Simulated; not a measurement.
# Decaying states in the gap of HCl

How good a tunnel barrier is HCl, and along which direction does it leak most?

Program: an electronic-structure code. Level of theory: PBE DFT, plane waves, PAW files, in the first sound run; inputs show where later runs differ. Results are calculated unless marked as measured.

## (1) The structure

The structure is orthorhombic, space group Imm2 (No. 44). The conventional cell has a = 4.251 Å, b = 5.748 Å, c = 4.344 Å, α = 90.00°, β = 90.00°, γ = 90.00°. Nearest to H lie 1 Cl at 1.28 Å. Nearest to Cl lie 1 H at 1.28 Å. Farther neighbours and most contacts between anions are not listed.

## (2) The bulk crystal and its band edges

The energy window and the wavevectors of the next steps follow from the band edges, so these are searched first, off the mesh as well.

Input file input.yaml:

```yaml
crystal:
  lattice:
    - [-2.125369, 2.874181, 2.171904]
    - [2.125369, -2.874181, 2.171904]
    - [2.125369, 2.874181, -2.171904]
  atoms:
    - { symbol: H, position: [0.686524, 0.686524, 0.0] }
    - { symbol: Cl, position: [0.981476, 0.981476, 0.0] }
kpoints:
  mp_grid: { grid: [7, 7, 7] }
  band_path: { path: [VBM, CBM], npoints: 30 }
scf:
  occupations: { method: fixed }
hamiltonian:
  xc: pbe
output:
  eigenvalues: true
```

The run is started by

```sh
dft run input.yaml --threads 2 --pin off --max-ram 4096MiB --backend cpu --events-out ev --progress --plain --runs-dir out
```

Numbers of over 12 decimals in the logs are rounded to 6 here.

Output:

```text
Engine: dft, x86_64-unknown-linux-gnu
Pseudopotentials: kind: paw
Pseudopotential: H, paw, valence charge 1, recommended cutoff 420 eV (normal), H.paw
Pseudopotential: Cl, paw, valence charge 7, recommended cutoff 420 eV (normal), Cl.paw
Functional definition: PBE
  parameter kappa = 0.804
  parameter beta = 0.066725
  exchange = pbe_x(kappa = kappa, mu = beta*pi^2/3)
  correlation = pbe_c(beta = beta)
Crystal: 2 atoms, lattice volume = 53.070 Å³
Basis set: ecut = 420 eV, 1013 PW (Γ)
Bands: 8, of which v1, the nominal top of the filled ones, is band 4 counted from 1 (3 counted from 0)
Symmetry: 4 space group operations
Space group: Imm2 (ITA 44), of the structure as read, at distance tolerance 3.8e-5 Å
k-points: 64 of 343 (time reversal used)
Non-local potential: H, projectors of the file, l = 0: 2, l = 1: 1
Non-local potential: Cl, projectors of the file, l = 0: 2, l = 1: 2, l = 2: 2
PAW form: soft (Blöchl's): semilocal exchange-correlation on the pseudo side does not see the compensation charge
PAW one-centre angular grid: H, 110 points (default); XC on 64 Gauss nodes
PAW one-centre angular grid: Cl, 110 points (default); XC on 64 Gauss nodes
Initial density: superposition of atomic densities (neutral atoms: chi_scale 0, normalization atom), corrected by the library's trained network
Initial wavefunctions: pseudopotential atomic-orbital guess
Functional: x = pbe(κ = 0.804, μ = 0.219515), c = pbe(β = 0.066725)
SCF iter   1: F=—  HF=-1096.275175 eV  |F-HF|=—  |Δ(HF+E_count)|=         —  Δρ=1.16e-3  dr2=3.89e-4  ethr=1.77e-3  ⟨swp⟩=5.0  Hψ=3618  notcnv=0  defer=124
preconditioner: auto → none  [insulator: Δε(μ)=5.145 eV  Ē_g=14.389 eV  n_scr=8 (ndim 8)  ℏωp=14.4 eV  f_vac=0.155  ε∞_Penn≈2.0]
SCF iter   2: F=—  HF=-1096.275208 eV  |F-HF|=—  |Δ(HF+E_count)|=   3.35e-5  Δρ=6.43e-4  dr2=1.06e-4  ethr=4.87e-6  ⟨swp⟩=2.1  Hψ=1416  notcnv=0  defer=128
SCF iter   3: F=—  HF=-1096.275383 eV  |F-HF|=—  |Δ(HF+E_count)|=   1.74e-4  Δρ=2.28e-4  dr2=2.01e-5  ethr=1.32e-6  ⟨swp⟩=2.5  Hψ=858  notcnv=0  defer=128
SCF iter   4: F=—  HF=-1096.275399 eV  |F-HF|=—  |Δ(HF+E_count)|=   1.59e-5  Δρ=4.19e-5  dr2=9.82e-7  ethr=2.51e-7  ⟨swp⟩=2.1  Hψ=833  notcnv=0  defer=123
iter 5 did not close the SCF: its close was put off for the readings that it lacked (scf_convergence_deferred on its scf_iter line)
SCF iter   5: F=-1096.275399 eV  HF=-1096.275399 eV  |F-HF|=2.78e-8  |Δ(HF+E_count)|=   2.31e-7  Δρ=1.31e-5  dr2=6.01e-8  ethr=1.23e-8  ⟨swp⟩=2.2  Hψ=721  notcnv=0  defer=125
SCF iter   6: F=-1096.275399 eV  HF=-1096.275399 eV  |F-HF|=2.07e-9  |Δ(HF+E_count)|=   9.36e-9  Δρ=3.70e-6  dr2=4.68e-9  ethr=7.51e-10  ⟨swp⟩=3.8  Hψ=2792  notcnv=0
SCF 1 converged in 6 iterations: F = -1096.275399 eV  dr2 = 4.68e-9
  greatest PAW one-centre occupation: 0.907 electrons in one spin orbital (limit 2), on the Cl atom at site 1 (counted from 0), in its partial waves of l = 0
NSCF: frozen V_eff on 46 k-points
NSCF: frozen V_eff on 46 k-points
[...]
SCF converged after 6 iterations
Free energy (F): -1096.275399 eV
Harris-Foulkes:  -1096.275399 eV  (|F-HF|=2.07e-9)
Internal energy: -1096.275399 eV  (E = F + TS)
E sigma→0 (E₀):  -1096.275399 eV
Fermi energy:    -3.267089 eV
--- Per-component energies (eV) ---
  E_band       = -63.460774
  E_kinetic    = 173.120235
  E_local      = -374.312111  (includes V_loc(G=0)·N_el)
  E_nonlocal   = 30.251002
  E_hartree    = 118.546881
  E_xc         = -114.982542
  E_vxc        = -132.049128  (∫ρ·V_xc dr)
  E_paw        = -659.865005  (= ΣΔE_a)
  E_vpaw       = 2.436051  (= ΣTr[D̂ρ^β])
  E_aug_tail   = -0.001079  (compensation charges beyond the density's cutoff)
  E_ewald      = -269.032780
  E_smearing   = -0.000000  (= −TS)
  E_closure    = -0.000000  (closes the sum)
  Σ components = -1096.275399   (vs F -1096.275399, Δ=0.00e0)
--- Band table (eV; the first three rows and the last of 64) ---
  k-point 0: bands = ["-17.0162", "-7.0514", "-3.2767", "-3.2671", "1.8815", "5.4686", "8.5020", "9.3895"]
  k-point 1: bands = ["-16.9942", "-7.0695", "-3.5046", "-3.2899", "2.1341", "5.5476", "8.6057", "8.9891"]
  k-point 2: bands = ["-16.9443", "-7.1092", "-3.9600", "-3.3271", "2.4936", "5.9945", "8.3058", "8.4822"]
  k-point 63: bands = ["-16.8443", "-7.2854", "-4.1674", "-3.7422", "2.3927", "6.3046", "8.4699", "10.3726"]
```

Run time: 5 s. Hardware: 2 threads of Intel Xeon Platinum 8488C (Sapphire Rapids), shared host; peak memory 0.35 GiB.

The column dr2 measures how far the density is from self-consistency, as an energy; F and HF (Harris–Foulkes) agree once it is small.

This step gave:

```
free energy         : -1096.2754 eV
Fermi energy        : -3.267 eV
gap on the k-mesh   : 5.149 eV
gap on path         : 5.149 eV, by band count; negative where bands overlap
direct gap on path  : 5.149 eV
edge places on path : 0, 0 1/A along the path
```

Levels at VBM (eV): -3.78, -0.01, 0.00, 5.15.

The searched edges give 5.15 eV, as on the mesh.

## (3) Complex bands, plane (001), k-mesh 10×10×10

This step: PBE DFT, plane waves, PAW files; complex bands by layer matching along the plane's normal.

The same crystal is laid in a cell whose first two vectors span the (001) plane (indices of the standard conventional cell, whose axes can be ordered otherwise than in the bulk input). At fixed energy and wavevector in the plane the solver finds all kz, real and complex. A few wavevectors are listed, (0, 0) and (0.5, 0) in units of the plane's reciprocal vectors; the slowest state needn't be among them.

Input file input.yaml:

```yaml
crystal:
  lattice:
    - [4.250738, 0.0, 0.0]
    - [0.0, 5.748362, 0.0]
    - [2.125369, 2.874181, 2.171904]
  atoms:
    - { symbol: H, position: [0.313476, 0.313476, 0.373048] }
    - { symbol: Cl, position: [0.018524, 0.018524, 0.962952] }
kpoints:
  mp_grid: { grid: [10, 10, 10] }
scf:
  occupations: { method: fixed }
hamiltonian:
  xc: pbe
output:
  eigenvalues: true
  transmission:
    leads: [[0, 0]]
    kpoints: [[0.0, 0.0], [0.5, 0.0]]
    e_range: [-1.0, 6.15]
    de: 0.14
```

Output:

```text
[...]
Crystal: 2 atoms, lattice volume = 53.070 Å³
Basis set: ecut = 420 eV, 1013 PW (Γ)
Bands: 8, of which v1, the nominal top of the filled ones, is band 4 counted from 1 (3 counted from 0)
Symmetry: 4 space group operations
[...]
k-points: 171 of 1000 (time reversal used)
[...]
SCF iter   1: F=—  HF=-1096.275187 eV  |F-HF|=—  |Δ(HF+E_count)|=         —  Δρ=1.16e-3  dr2=3.88e-4  ethr=1.77e-3  ⟨swp⟩=5.0  Hψ=9688  notcnv=0  defer=330
[...]
SCF iter   6: F=-1096.275411 eV  HF=-1096.275411 eV  |F-HF|=1.38e-9  |Δ(HF+E_count)|=   5.54e-9  Δρ=3.50e-6  dr2=3.92e-9  ethr=6.55e-10  ⟨swp⟩=3.8  Hψ=7614  notcnv=0
SCF 1 converged in 6 iterations: F = -1096.275411 eV  dr2 = 3.92e-9
[...]
transmission: 3 of 6 steps passed
transmission: 6 of 6 steps passed
SCF converged after 6 iterations
Free energy (F): -1096.275411 eV
[...]
Internal energy: -1096.275411 eV  (E = F + TS)
E sigma→0 (E₀):  -1096.275411 eV
Fermi energy:    -3.267089 eV
[...]
--- Band table (eV; the first three rows and the last of 171) ---
[...]
--- Transmission ---
  basis      : 213 plane waves across, 3 finite elements along
  points     : 2, as listed
  energies   : 52 from -1.000000 to 6.140000 eV about the Fermi level, 0.140000 eV apart; the leads are filled to 2.574265 eV, and channels, transmission and decay are at 2.640000 eV
  crystal 0  : Cl1H1, at the sites [0, 0], period 2.1719 Å: whole cells are its period
    offset         : up to 0.0000 Å between an atom of the period and one for which it stands
    channels       : 0.000000e0 a spin
    conductance    : none, the energies end too early or step too widely for 300 K: set another output.transmission.e_range or a lower de, or, where they end at an eighth of basis.ecutwfc, a higher one
    slowest decay  : 0.4616 /Å at (0.0000, 0.0000)
```

Wall time 27 s (2 threads); peak memory 0.54 GiB; 28 s of CPU time.

Numbers from this step:

* level to which the leads are filled: 2.574 eV from the Fermi level
* decay constant at the filling level, zone centre: 0.4616 Å⁻¹
* decay constant at the filling level, slowest listed point: 0.4616 Å⁻¹

K parallel (0, 0); values up to 1.5 1/Å, a degenerate pair printed once or twice; energies at which all values exceed this have no row. Table of Im kz of the slowest decaying states by energy, zero at the highest filled level on the SCF mesh:

| energy (eV) | decay 1 (Å⁻¹) | decay 2 (Å⁻¹) | decay 3 (Å⁻¹) | decay 4 (Å⁻¹) |
| --- | --- | --- | --- | --- |
| -1.00 | 0.192 | 0.556 | 0.589 | 0.780 |
| -0.58 | 0.489 | 0.561 | 0.591 | 1.10 |
| -0.30 | 0.562 | 0.591 | 0.988 | 1.20 |
| -0.02 | 0.561 | 0.589 | 0.759 | 1.13 |
| 0.12 | 0.388 | 0.559 | 0.587 | 0.653 |
| 0.40 | 0.555 | 0.582 | 0.813 | 0.831 |
| 0.82 | 0.546 | 0.573 | 0.911 | 0.917 |
| 1.10 | 0.538 | 0.565 | 0.939 | 0.956 |
| 1.52 | 0.523 | 0.550 | 0.965 | 0.994 |
| 1.80 | 0.510 | 0.538 | 0.976 | 1.01 |
| 2.22 | 0.488 | 0.518 | 0.984 | 1.02 |
| 2.64 | 0.462 | 0.494 | 0.985 | 1.03 |
| 2.92 | 0.441 | 0.476 | 0.983 | 1.03 |
| 3.34 | 0.405 | 0.445 | 0.976 | 1.03 |
| 3.62 | 0.378 | 0.421 | 0.970 | 1.03 |
| 4.04 | 0.328 | 0.380 | 0.957 | 1.02 |
| 4.32 | 0.287 | 0.348 | 0.946 | 1.01 |
| 4.74 | 0.205 | 0.290 | 0.928 | 0.996 |
| 5.02 | 0.116 | 0.240 | 0.914 | 0.986 |
| 5.44 | 0.126 | 0.891 | 0.957 | 0.967 |
| 5.72 | 0.874 | 0.917 | 0.954 | 1.01 |
| 6.14 | 0.846 | 0.855 | 0.932 | 0.956 |

K parallel (0.5, 0); values up to 1.5 1/Å, a degenerate pair printed once or twice; energies at which all values exceed this have no row. Im kz of the slowest decaying states against energy, zero at the highest filled level on the SCF mesh:

| energy (eV) | decay 1 (Å⁻¹) | decay 2 (Å⁻¹) | decay 3 (Å⁻¹) |
| --- | --- | --- | --- |
| -1.00 | 0.461 | 0.733 | 0.820 |
| -0.72 | 0.655 | 0.666 | - |
| -0.30 | 0.357 | 0.542 | 0.629 |
| -0.02 | 0.619 | 0.650 | 0.664 |
| 0.40 | 0.608 | 0.756 | 0.792 |
| 0.68 | 0.600 | 0.791 | 0.840 |
| 1.10 | 0.588 | 0.824 | 0.885 |
| 1.38 | 0.578 | 0.837 | 0.904 |
| 1.66 | 0.568 | 0.845 | 0.916 |
| 2.08 | 0.550 | 0.849 | 0.926 |
| 2.36 | 0.536 | 0.848 | 0.929 |
| 2.78 | 0.513 | 0.842 | 0.927 |
| 3.06 | 0.496 | 0.835 | 0.923 |
| 3.48 | 0.467 | 0.821 | 0.914 |
| 3.76 | 0.445 | 0.809 | 0.905 |
| 4.04 | 0.421 | 0.795 | 0.895 |
| 4.46 | 0.379 | 0.771 | 0.877 |
| 4.74 | 0.347 | 0.753 | 0.863 |
| 5.16 | 0.288 | 0.722 | 0.839 |
| 5.44 | 0.239 | 0.699 | 0.821 |
| 5.86 | 0.126 | 0.660 | 0.792 |
| 6.14 | 0.630 | 0.770 | - |

At the listed wavevectors the last open channel is at -0.02 eV and the next at +5.16 eV on the grid. At +2.64 eV, the grid energy nearest the filling level (the middle of the gap on the SCF mesh), the slowest state at the listed wavevectors decays with κ = 0.462 Å⁻¹, its amplitude falling by e over 2.2 Å. Through 1 nm of this crystal that state's transmission falls by exp(−2 × 0.462 Å⁻¹ × 10 Å) = 9.8e-5.

## (4) Decay over the two-dimensional zone

The listed points could miss the slowest state, so one energy near mid-gap is solved on a mesh of 16×14.

input.yaml, the sections that differ from step 3:

```yaml
output:
  eigenvalues: true
  transmission: { leads: [[0, 0]], kmesh: [16, 14], e_range: [2.57, 2.58], de: 0.05 }
# crystal, kpoints, scf, hamiltonian: as in step 3
```

Output:

```text
[...]
Crystal: 2 atoms, lattice volume = 53.070 Å³
Basis set: ecut = 420 eV, 1013 PW (Γ)
Bands: 8, of which v1, the nominal top of the filled ones, is band 4 counted from 1 (3 counted from 0)
Symmetry: 4 space group operations
[...]
k-points: 171 of 1000 (time reversal used)
[...]
SCF iter   1: F=—  HF=-1096.275187 eV  |F-HF|=—  |Δ(HF+E_count)|=         —  Δρ=1.16e-3  dr2=3.88e-4  ethr=1.77e-3  ⟨swp⟩=5.0  Hψ=9688  notcnv=0  defer=330
[...]
SCF iter   6: F=-1096.275411 eV  HF=-1096.275411 eV  |F-HF|=1.38e-9  |Δ(HF+E_count)|=   5.54e-9  Δρ=3.50e-6  dr2=3.92e-9  ethr=6.55e-10  ⟨swp⟩=3.8  Hψ=7614  notcnv=0
SCF 1 converged in 6 iterations: F = -1096.275411 eV  dr2 = 3.92e-9
[...]
transmission: 24 of 216 steps passed
transmission: 48 of 216 steps passed
[...]
transmission: 216 of 216 steps passed
SCF converged after 6 iterations
Free energy (F): -1096.275411 eV
[...]
Internal energy: -1096.275411 eV  (E = F + TS)
E sigma→0 (E₀):  -1096.275411 eV
Fermi energy:    -3.267089 eV
[...]
--- Band table (eV; the first three rows and the last of 171) ---
[...]
--- Transmission ---
  basis      : 213 plane waves across, 3 finite elements along
  points     : 72, standing for a mesh of 16 x 14
  energies   : 1 from 2.570000 to 2.570000 eV about the Fermi level; the leads are filled to 2.574265 eV, and channels, transmission and decay are at 2.570000 eV
  crystal 0  : Cl1H1, at the sites [0, 0], period 2.1719 Å: whole cells are its period
[...]
channels       : 0.000000e0 a spin
    conductance    : none, crystal 0 has no channel at the energies, or these end too early or step too widely for 300 K: set another output.transmission.e_range or a lower de, or, where they end at an eighth of basis.ecutwfc, a higher one
    slowest decay  : 0.4664 /Å at (0.0000, 0.0000)
```

Elapsed: 61 s, on 2 threads; peak memory 0.5 GiB.

Numbers from this step:

| Quantity | Value |
| --- | --- |
| least decay constant on the mesh | 0.4664 Å⁻¹ |

Slowest decay constant (1/Å; 0 where a channel is open) over k1 and k2. At 2.5700 eV from the Fermi level.

Ten even steps from '0' (0.466) to '9' (0.525):
```
7777778888877777
7777777777777777
8877666555666778
9887654434456788
9987643222346789
9997642101246799
9998642000246899
9997642101246799
9987643222346789
9887654434456788
8877666555666778
7777777777777777
7777778888877777
7777888888888777
```
Columns: k1 (b1) from -0.5 to 0.438; rows upwards: k2 (b2) from -0.5 to 0.429.

The least value on the mesh is 0.466 Å⁻¹ at +2.57 eV. At that energy the listed points give about 0.466 Å⁻¹ by interpolation, so the mesh holds no clearly slower state.

## (5) Decaying states in the gap, plane (010), k-mesh 8×8×8

The same for the (010) plane, at (0, 0) and (0.5, 0), to see how the decay depends on direction.

Input file input.yaml:

```yaml
crystal:
  lattice:
    - [4.343808, 0.0, 0.0]
    - [0.0, 4.250738, 0.0]
    - [2.171904, 2.125369, 2.874181]
  atoms:
    - { symbol: H, position: [0.313476, 0.0, 0.0] }
    - { symbol: Cl, position: [0.018524, 0.0, 0.0] }
kpoints:
  mp_grid: { grid: [8, 8, 8] }
scf:
  occupations: { method: fixed }
hamiltonian:
  xc: pbe
output:
  eigenvalues: true
  transmission:
    leads: [[0, 0]]
    kpoints: [[0.0, 0.0], [0.5, 0.0]]
    e_range: [-1.0, 6.15]
    de: 0.14
```

Output:

```text
[...]
Crystal: 2 atoms, lattice volume = 53.070 Å³
Basis set: ecut = 420 eV, 1013 PW (Γ)
Bands: 8, of which v1, the nominal top of the filled ones, is band 4 counted from 1 (3 counted from 0)
Symmetry: 4 space group operations
[...]
k-points: 95 of 512 (time reversal used)
[...]
SCF iter   1: F=—  HF=-1096.275181 eV  |F-HF|=—  |Δ(HF+E_count)|=         —  Δρ=1.16e-3  dr2=3.91e-4  ethr=1.77e-3  ⟨swp⟩=5.0  Hψ=5381  notcnv=0  defer=185
[...]
SCF iter   6: F=-1096.275400 eV  HF=-1096.275400 eV  |F-HF|=2.00e-9  |Δ(HF+E_count)|=   1.08e-8  Δρ=3.54e-6  dr2=4.37e-9  ethr=7.88e-10  ⟨swp⟩=3.8  Hψ=4245  notcnv=0
SCF 1 converged in 6 iterations: F = -1096.275400 eV  dr2 = 4.37e-9
[...]
transmission: 4 of 8 steps passed
transmission: 8 of 8 steps passed
SCF converged after 6 iterations
Free energy (F): -1096.275400 eV
[...]
Internal energy: -1096.275400 eV  (E = F + TS)
E sigma→0 (E₀):  -1096.275400 eV
Fermi energy:    -3.267088 eV
[...]
--- Band table (eV; the first three rows and the last of 95) ---
[...]
--- Transmission ---
  basis      : 161 plane waves across, 4 finite elements along
  points     : 2, as listed
[...]
crystal 0  : H1Cl1, at the sites [0, 0], period 2.8742 Å: whole cells are its period
[...]
channels       : 0.000000e0 a spin
[...]
slowest decay  : 0.5041 /Å at (0.0000, 0.0000)
```

Elapsed: 14 s, on 2 threads; peak memory 0.43 GiB; 15 s of CPU time.

This step gave:

* decay constant at the filling level, zone centre: 0.5041 Å⁻¹
* decay constant at the filling level, slowest listed point: 0.5041 Å⁻¹

K parallel (0, 0); values up to 1.5 1/Å, a degenerate pair printed once or twice; energies at which all values exceed this have no row. The Im kz of the slowest decaying states by energy, zero at the highest filled level on the SCF mesh:

| energy (eV) | decay 1 (Å⁻¹) | decay 2 (Å⁻¹) | decay 3 (Å⁻¹) | decay 4 (Å⁻¹) |
| --- | --- | --- | --- | --- |
| -1.00 | 0.190 | 0.762 | 0.916 | 1.23 |
| -0.58 | 0.467 | 0.934 | 1.27 | - |
| -0.30 | 0.938 | 1.29 | - | - |
| -0.02 | 0.938 | 1.31 | - | - |
| 0.12 | 0.202 | 0.358 | 0.937 | 1.32 |
| 0.40 | 0.332 | 0.596 | 0.932 | 1.34 |
| 0.82 | 0.426 | 0.771 | 0.922 | 1.37 |
| 1.10 | 0.462 | 0.846 | 0.912 | 1.39 |
| 1.52 | 0.493 | 0.895 | 0.928 | 1.35 |
| 1.80 | 0.505 | 0.881 | 0.971 | 1.32 |
| 2.22 | 0.510 | 0.858 | 1.02 | 1.28 |
| 2.64 | 0.504 | 0.830 | 1.07 | 1.23 |
| 2.92 | 0.494 | 0.809 | 1.09 | 1.20 |
| 3.34 | 0.471 | 0.772 | 1.13 | 1.15 |
| 3.62 | 0.450 | 0.743 | 1.11 | 1.16 |
| 4.04 | 0.405 | 0.691 | 1.06 | 1.22 |
| 4.32 | 0.365 | 0.649 | 1.03 | 1.26 |
| 4.74 | 0.274 | 0.566 | 0.976 | 1.24 |
| 5.02 | 0.163 | 0.490 | 0.941 | 1.23 |
| 5.44 | 0.285 | 0.889 | 1.21 | 1.25 |
| 5.72 | 0.855 | 1.19 | 1.23 | 1.50 |
| 6.14 | 0.288 | 0.804 | 1.17 | 1.20 |

K parallel (0.5, 0); values up to 1.5 1/Å, a degenerate pair printed once or twice; energies at which all values exceed this have no row. Im kz of the slowest decaying states against energy, zero at the highest filled level on the SCF mesh:

| energy (eV) | decay 1 (Å⁻¹) | decay 2 (Å⁻¹) | decay 3 (Å⁻¹) | decay 4 (Å⁻¹) |
| --- | --- | --- | --- | --- |
| -1.000 | 0.778 | 1.23 | 1.28 | - |
| -0.440 | 1.01 | 1.21 | - | - |
| -0.020 | 0.743 | 0.824 | 1.17 | - |
| 0.540 | 0.886 | 1.08 | 1.13 | - |
| 0.960 | 0.936 | 1.10 | 1.14 | - |
| 1.520 | 0.968 | 1.06 | 1.17 | - |
| 1.940 | 0.977 | 1.04 | 1.18 | - |
| 2.500 | 0.976 | 1.00 | 1.18 | - |
| 3.060 | 0.964 | 0.969 | 1.17 | - |
| 3.480 | 0.942 | 0.949 | 1.15 | - |
| 4.040 | 0.905 | 0.922 | 1.13 | - |
| 4.460 | 0.876 | 0.898 | 1.11 | - |
| 5.020 | 0.833 | 0.859 | 1.08 | - |
| 5.440 | 0.797 | 0.826 | 1.06 | - |
| 6.000 | 0.744 | 0.776 | 1.02 | 1.45 |

At the listed wavevectors the last open channel is at -0.02 eV and the next at +5.16 eV on the grid. At +2.64 eV, the grid energy nearest the filling level (the middle of the gap on the SCF mesh), the slowest state at the listed wavevectors decays with κ = 0.504 Å⁻¹, its amplitude falling by e over 2.0 Å; the first such run, plane (001), gave 0.462 Å⁻¹.

(Part 1 of 2 ends here.)

[Logs are printed without paths, hosts, clocks, repeated set-up lines and the standing remarks that a program may print on its own settings, such as how far it seeks lower states.]

[Hosts, paths, dates, database ids (printed as entryN), source tags and the programs' standing remarks are cut or masked in the printed files.]
